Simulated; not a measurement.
# Charge state 0 of S_Cd in CdS (P6_3mc), part 2 of 2

How does the lattice of CdS (P6_3mc) respond to S_Cd at charge 0, and which states lie at the filling edge? The model is a cell of 72 host atoms with 1 Cd taken out and 1 S put in.

Plane-wave PAW DFT, r2SCAN; relaxation and single points of a defect supercell.

So far. Step 2 (Relaxing the atoms, r2SCAN): Among the atoms that came to bonding distance: S35–S38 2.17 Å (from 2.54); S40–S38 2.17 Å (from 2.55).

## Step 3: Single point on the relaxed structure

Level of this step: plane-wave PAW DFT, r2SCAN; single point of a neutral defect supercell on the structure relaxed with r2SCAN; PAW set soft_1.

The relaxed structure is kept and the sampling changed to a 2×2×2 shifted mesh. This run also reports how far each state near the gap is spread.

The sampling is now a 2×2×2 shifted mesh.

Contents of q0.point/input.yaml:

```yaml
crystal:
  checkpoint: "../q0.relax.run"
  host: checkpoint
basis:
  ecutwfc: 500
  xc_grid: 2
hamiltonian:
  xc: r2scan
  pseudopotentials: { kind: paw, paw: { folder: soft_1 } }
kpoints:
  mp_grid: { grid: [2, 2, 2], shift: [0.5, 0.5, 0.5] }
scf:
  occupations: { method: fermi_dirac, width: 0.01 }
  max_iter: 80
output:
  forces: true
  eigenvalues: true
  charged_corrections:
    epsilon: [6.29, 6.29, 6.38]
    static_epsilon: [9.82, 9.82, 10.49]
    defect_position: [0.444444, 0.555556, 0.500053]
  eigenstates: { localisation: true }
  populations: true
  band_densities: [{ bands: [v1, v1] }, { bands: [c1, c1] }]
  write_density: true
  write_potential: true
  volumetric_format: npy
checkpoint:
  read: "../q0.relax.run"
  write: "../q0.point.run"
  compress: false
  write_wavefunctions: false
  write_every: 100000
```

On the command line:

```sh
dft run input.yaml --threads 6 --pin off --max-ram 37683MiB --backend cuda --events-out ev --progress --plain --runs-dir out
```

Numbers of over 12 decimals in the logs are rounded to 6 here.

What it wrote:

```text
[...]
crystal.checkpoint: the structure is that of <dir>, a `relax` run, at its step 10: its result, under r2scan at a charge of 0 e; 72 atoms read, 0 with a starting moment; crystal.structure_sha256 for this input is
[...]
GPU FFT provider: cuFFT
GPU libraries: cuBLAS 13.8.2, cuFFT 12.4.0, cuSOLVER 12.3.4
Crystal: 72 atoms, lattice volume = 1829.072 Å³
Basis set: ecut = 500 eV, 46549 PW (Γ), exchange–correlation on 192×192×200 points (8 copies of the dense FFT grid, shifted against one another)
Bands: 554, of which v1, the nominal top of the filled ones, is band 461 counted from 1 (460 counted from 0)
Symmetry: 1 space group operations
[...]
k-points: 4 of 8 (time reversal used)
[...]
Stability of the state it starts from, as read at its close in the unpolarized treatment: not read negative (Ritz values of 1 − χ₀K, real part plus size of imaginary part, from 0.99 to 2.4, by its mixing steps under no symmetry)
[...]
GPU buffer pool allocated for 921600 grid points (all kernels)
[...]
SCF iter   7: F=-322958.099256 eV  HF=-322958.099256 eV  |F-HF|=4.60e-9  |Δ(HF+E_count)|=   1.22e-8  Δρ=8.05e-7  dr2=1.59e-8  dr2_τ=9.69e-10  ethr=1.08e-11  ⟨swp⟩=16.5  Hψ=23790  notcnv=0
SCF 1 converged in 7 iterations: F = -322958.099256 eV  dr2 = 1.59e-8
[...]
SCF converged after 7 iterations
Free energy (F): -322958.099256 eV
[...]
Internal energy: -322958.099256 eV  (E = F + TS)
E sigma→0 (E₀):  -322958.099256 eV
Fermi energy:    7.438991 eV
[...]
--- Forces (eV/Å), atoms counted from 1 ---
  atom   1  Cd    -0.01826471     0.01138411     0.01174584
  atom   2  Cd     0.01664117    -0.01067797     0.01493416
  [... 8 atoms left out ...]
  atom  11  S      0.01399504    -0.02730944     0.02360439
  [... 1 atom left out ...]
  atom  13  Cd    -0.01863977     0.00565028     0.00638440
  atom  14  Cd     0.00821524    -0.00985010     0.01599270
  [... 18 atoms left out ...]
  atom  33  Cd    -0.01606953     0.00873351     0.00910206
  [... 1 atom left out ...]
  atom  35  S     -0.04695816     0.00836308     0.00764309
  [... 2 atoms left out ...]
  atom  38  S      0.02759222     0.02510036    -0.01193570
  [... 1 atom left out ...]
  atom  40  S      0.02166264    -0.03789698    -0.02772701
  [... 2 atoms left out ...]
  atom  43  S      0.02288094     0.02273570    -0.00226596
  [... 1 atom left out ...]
  atom  45  Cd    -0.01762426     0.01348955     0.01155998
  [... 24 atoms left out ...]
  atom  70  Cd     0.00708978    -0.01679261     0.00821465
  [... 2 atoms left out ...]
  max |Σ_I F_I| component: 4.26e-3 eV/Å
--- Band table (eV) ---
[...]
[... further k-points left out ...]
--- Löwdin populations: 72 sites ---
  site symbol       q [e]
     0     Cd     18.7020
     1     Cd     18.7029
  [... 8 atoms left out ...]
    10      S      7.0770
  [... 1 atom left out ...]
    12     Cd     18.7149
    13     Cd     18.7061
  [... 18 atoms left out ...]
    32     Cd     18.7092
  [... 1 atom left out ...]
    34      S      6.6170
  [... 2 atoms left out ...]
    37      S      5.9019
  [... 1 atom left out ...]
    39      S      6.6084
  [... 2 atoms left out ...]
    42      S      7.0051
  [... 1 atom left out ...]
    44     Cd     18.7048
  [... 24 atoms left out ...]
    69     Cd     18.6978
  [... 2 atoms left out ...]
  spilling = 0.007125 (of n_electrons = 922.000000)
--- Band densities, each state counted as filled ---
  window                                       electrons  max residual (eV)  cut levels
  bands: [v1, v1]                               2.000000             1.4e-9           0
  bands: [c1, c1]                               2.000000             1.6e-4           0
```

Run time: 18 s. Hardware: 1 × NVIDIA H100 80GB HBM3 with 6 threads of AMD EPYC 7R13 (Zen 3), shared host; peak memory 4.3 GiB.

Under r2SCAN at a 2×2×2 shifted mesh the largest force component on this structure is 0.05 eV/Å.

From eigenstates.tsv, first k-point; energies on the run's zero. The participation number counts the atoms that a state is spread over, of 72; bands count from 0.

```
spin  band  energy (eV)  occupation  participation  largest share on  share
both   455        5.834        2.00           34.4               S11   0.09
both   456        5.907        2.00           27.7               S11   0.12
both   457        5.976        2.00           39.9               S11   0.07
both   458        6.035        2.00           25.0               S11   0.15
both   459        6.218        2.00            4.5               S43   0.44
both   460        6.605        2.00            5.6               S38   0.32
both   461        8.362        0.00            6.1               S38   0.32
both   462        8.913        0.00           67.2               S38   0.03
both   463        9.205        0.00           10.7               S38   0.24
both   464        9.477        0.00           57.8              Cd58   0.03
both   465        9.572        0.00           50.8               S38   0.05
```

Under r2SCAN at the first k-point of a 2×2×2 shifted mesh, the highest filled state is spread over 6 of 72 atoms, and the lowest empty one, 1.76 eV above it, is spread over 6 of 72 atoms.

Valence electrons by atom (Löwdin), nearest atoms first, with the excess over far atoms of the same element, which can also hold differences between inequivalent host sites (the log counts sites from 0):

```
atom  distance from the centre (Å)  electrons  excess
 S38                          0.88      5.902  -1.212
 S35                          2.44      6.617  -0.497
 S11                          2.50      7.077  -0.037
 S40                          2.51      6.608  -0.506
 S43                          2.73      7.005  -0.109
Cd33                          4.02     18.709   0.007
Cd13                          4.03     18.715   0.013
Cd45                          4.10     18.705   0.003
```

Smooth density of the highest filled band in the ac plane at fractional y = 0.556, through the centre, with atoms of Cd and S within 0.45 Å of it.

Ten steps, logarithmic in the rise over the least value, from '0' (0.00 Å⁻³) to '9' (0.38 Å⁻³), each cell a mean:
```
00000000000000000000000000000000000
00000000000000000000000000000000000
00000000000000000000000000000000000
00000000000000000000000000000000000
00000000000000001111000000000000000
00000000000000013432100000000000000
00000100001122214653100000000000000
00100110000123432432000000000000000
00000000000112221111110000000000000
00000000000000133145431000000000000
00000000000002578647642000000000000
00022210012102589845531000232000000
00122100024320367740110110122100000
00000000024431023310000111000000000
00000000002221000000000000000000000
00000000000000000000000000000000000
00000000000000000000000000000000000
00000000000000000000000000000000000
00001110000000110000000000000000000
00100110000000000000000000000000000
00110000000000000000000000000000000
00000000000000000000000000000000000
00000000000000000000000000000000000
00000000000000000000000000000000000
```
Columns run along a (12.5 Å), rows up along c (13.5 Å). Atoms in or near the plane, at fractional coordinates: Cd at (0.11, 0.00), S at (0.11, 0.18), Cd at (0.11, 0.49), S at (0.11, 0.68), Cd at (0.44, 0.00), S at (0.44, 0.19), S at (0.51, 0.53), S at (0.46, 0.68), Cd at (0.78, 0.01), S at (0.77, 0.20), Cd at (0.79, 0.50), S at (0.79, 0.69).

Smooth density of the lowest empty band in the ac plane at fractional y = 0.556, through the centre, with atoms of Cd and S within 0.45 Å of it.

Values in Å⁻³, 13 rows by 16 columns, each cell a mean:
```
0.00 0.00 0.00 0.00 0.00 0.00 0.00 0.00 0.00 0.00 0.00 0.00 0.00 0.00 0.00 0.00
0.00 0.00 0.00 0.00 0.00 0.00 0.00 0.00 0.00 0.00 0.00 0.00 0.00 0.00 0.00 0.00
0.00 0.00 0.00 0.00 0.00 0.01 0.02 0.02 0.01 0.00 0.00 0.00 0.00 0.00 0.00 0.00
0.00 0.00 0.00 0.00 0.00 0.01 0.03 0.04 0.01 0.00 0.00 0.00 0.00 0.00 0.00 0.00
0.00 0.00 0.00 0.00 0.00 0.00 0.02 0.06 0.02 0.00 0.00 0.00 0.00 0.00 0.00 0.00
0.00 0.00 0.00 0.00 0.00 0.00 0.00 0.05 0.25 0.07 0.00 0.00 0.00 0.00 0.00 0.00
0.00 0.00 0.00 0.00 0.00 0.00 0.00 0.01 0.04 0.02 0.00 0.00 0.00 0.00 0.00 0.00
0.00 0.00 0.00 0.00 0.00 0.00 0.00 0.00 0.01 0.01 0.00 0.00 0.00 0.00 0.00 0.00
0.00 0.00 0.00 0.00 0.00 0.00 0.00 0.00 0.00 0.00 0.00 0.00 0.00 0.00 0.00 0.00
0.00 0.00 0.00 0.00 0.00 0.00 0.00 0.00 0.00 0.00 0.00 0.00 0.00 0.00 0.00 0.00
0.00 0.00 0.00 0.00 0.00 0.00 0.00 0.00 0.00 0.00 0.00 0.01 0.00 0.00 0.00 0.00
0.00 0.00 0.00 0.00 0.00 0.00 0.00 0.00 0.00 0.00 0.00 0.00 0.00 0.00 0.00 0.00
0.00 0.00 0.00 0.00 0.00 0.00 0.00 0.00 0.00 0.00 0.00 0.00 0.00 0.00 0.00 0.00
```
Columns run along a (12.5 Å), rows up along c (13.5 Å). Atoms in or near the plane, at fractional coordinates: Cd at (0.11, 0.00), S at (0.11, 0.18), Cd at (0.11, 0.49), S at (0.11, 0.68), Cd at (0.44, 0.00), S at (0.44, 0.19), S at (0.51, 0.53), S at (0.46, 0.68), Cd at (0.78, 0.01), S at (0.77, 0.20), Cd at (0.79, 0.50), S at (0.79, 0.69).

Valence density in the ac plane at fractional y = 0.556, through the centre, with atoms of Cd and S within 0.45 Å of it. It is the smooth field of the valence electrons, not physical close to the nuclei.

Values in e/Å³, 13 rows by 16 columns, each cell a mean:
```
 0  6  5  0  0  0  3  6  1  0  0  1  5  1  0  0
 0  0  0  0  0  0  0  0  0  0  0  0  0  0  0  0
 0  0  0  0  0  0  0  0  0  0  0  0  0  0  0  0
 0  1  1  0  0  0  1  1  1  0  0  1  1  1  0  0
 0  1  1  0  0  0  1  1  1  0  0  0  1  1  0  0
 0  1  1  0  0  0  0  1  1  0  0  0  3  1  0  0
 0 11  9  0  0  0  0  1  1  0  0  1 14  5  0  0
 0  1  1  0  0  0  0  0  0  0  0  0  1  0  0  0
 0  0  0  0  0  0  0  0  0  0  0  0  0  0  0  0
 0  0  0  0  0  0  0  0  0  0  0  0  1  0  0  0
 0  1  1  0  0  0  1  1  0  0  0  1  1  1  0  0
 0  1  0  0  0  0  0  1  0  0  0  0  1  0  0  0
 0  7  6  0  0  0  5 10  1  0  0  2 12  3  0  0
```
Columns run along a (12.5 Å), rows up along c (13.5 Å). Atoms in or near the plane, at fractional coordinates: Cd at (0.11, 0.00), S at (0.11, 0.18), Cd at (0.11, 0.49), S at (0.11, 0.68), Cd at (0.44, 0.00), S at (0.44, 0.19), S at (0.51, 0.53), S at (0.46, 0.68), Cd at (0.78, 0.01), S at (0.77, 0.20), Cd at (0.79, 0.50), S at (0.79, 0.69).

From the caveats of place-levels on the r2SCAN run of this state at a 2×2×2 shifted mesh, each cut to its opening words:

- charge 0: its displacements don't fall off away from the defect: farther atoms stand 0.045 Å off the host's places

## Step 4: What came out

```yaml
charge: 0
total_moment: none, the run has no spin polarisation
energy_gained_in_the_first_finished_relaxation_of_this_state_as_set_up: 2.47 eV, from the randomly displaced start
largest_displacement_from_the_ideal_sites: 0.88 Å
neighbours_of_s38: S 2.17, S 2.17, S 2.82, S 3.36, Cd 3.56, Cd 3.62, Cd 3.67 Å
move_of_s38_off_its_site: 0.88 Å
highest_filled_state_at_the_first_k_point: spread over 6 of 72 atoms
lowest_empty_state_at_the_first_k_point: 1.76 eV above it, spread over 6 of 72 atoms
```

In words: At charge 0 the cell relaxes by 2.47 eV from its start (a figure that depends in part on that start) in its first finished relaxation; after the last one (r2SCAN) atoms stand up to 0.88 Å from the ideal sites; at the first k-point the highest filled state is spread over 6 of 72 atoms and the lowest empty one lies 1.76 eV above it. place-levels (r2SCAN) holds charge 0 at 0 μB, and puts (+1/0) at 0.41 eV and (0/−1) at 1.48 eV (no change of the lowest state) above the valence top, with a gap of 1.63 eV. The energy fell by 2.468 eV from the randomly displaced start; against the sites as typed, S38 ends farthest off, by 0.88 Å, once the mean shift is taken out. S38 ends 0.88 Å from where it was put, so the defect's name tells the start alone. Limits: r2SCAN makes the gap too small and tends to spread out bound carriers; spin–orbit coupling, which can matter with heavy atoms, is left out.

[Logs are printed without paths, hosts, clocks, repeated set-up lines and the standing remarks that a program may print on its own settings, such as how far it seeks lower states.]

[Hosts, paths, dates, database ids (printed as entryN), source tags and the programs' standing remarks are cut or masked in the printed files.]

[A defect's name tells the site on which it was built; relaxed atoms can leave that site.]

[For some hosts the program warned that the k-mesh of the response run may be too coarse for force constants and the static dielectric constant; such warnings are not shown here.]
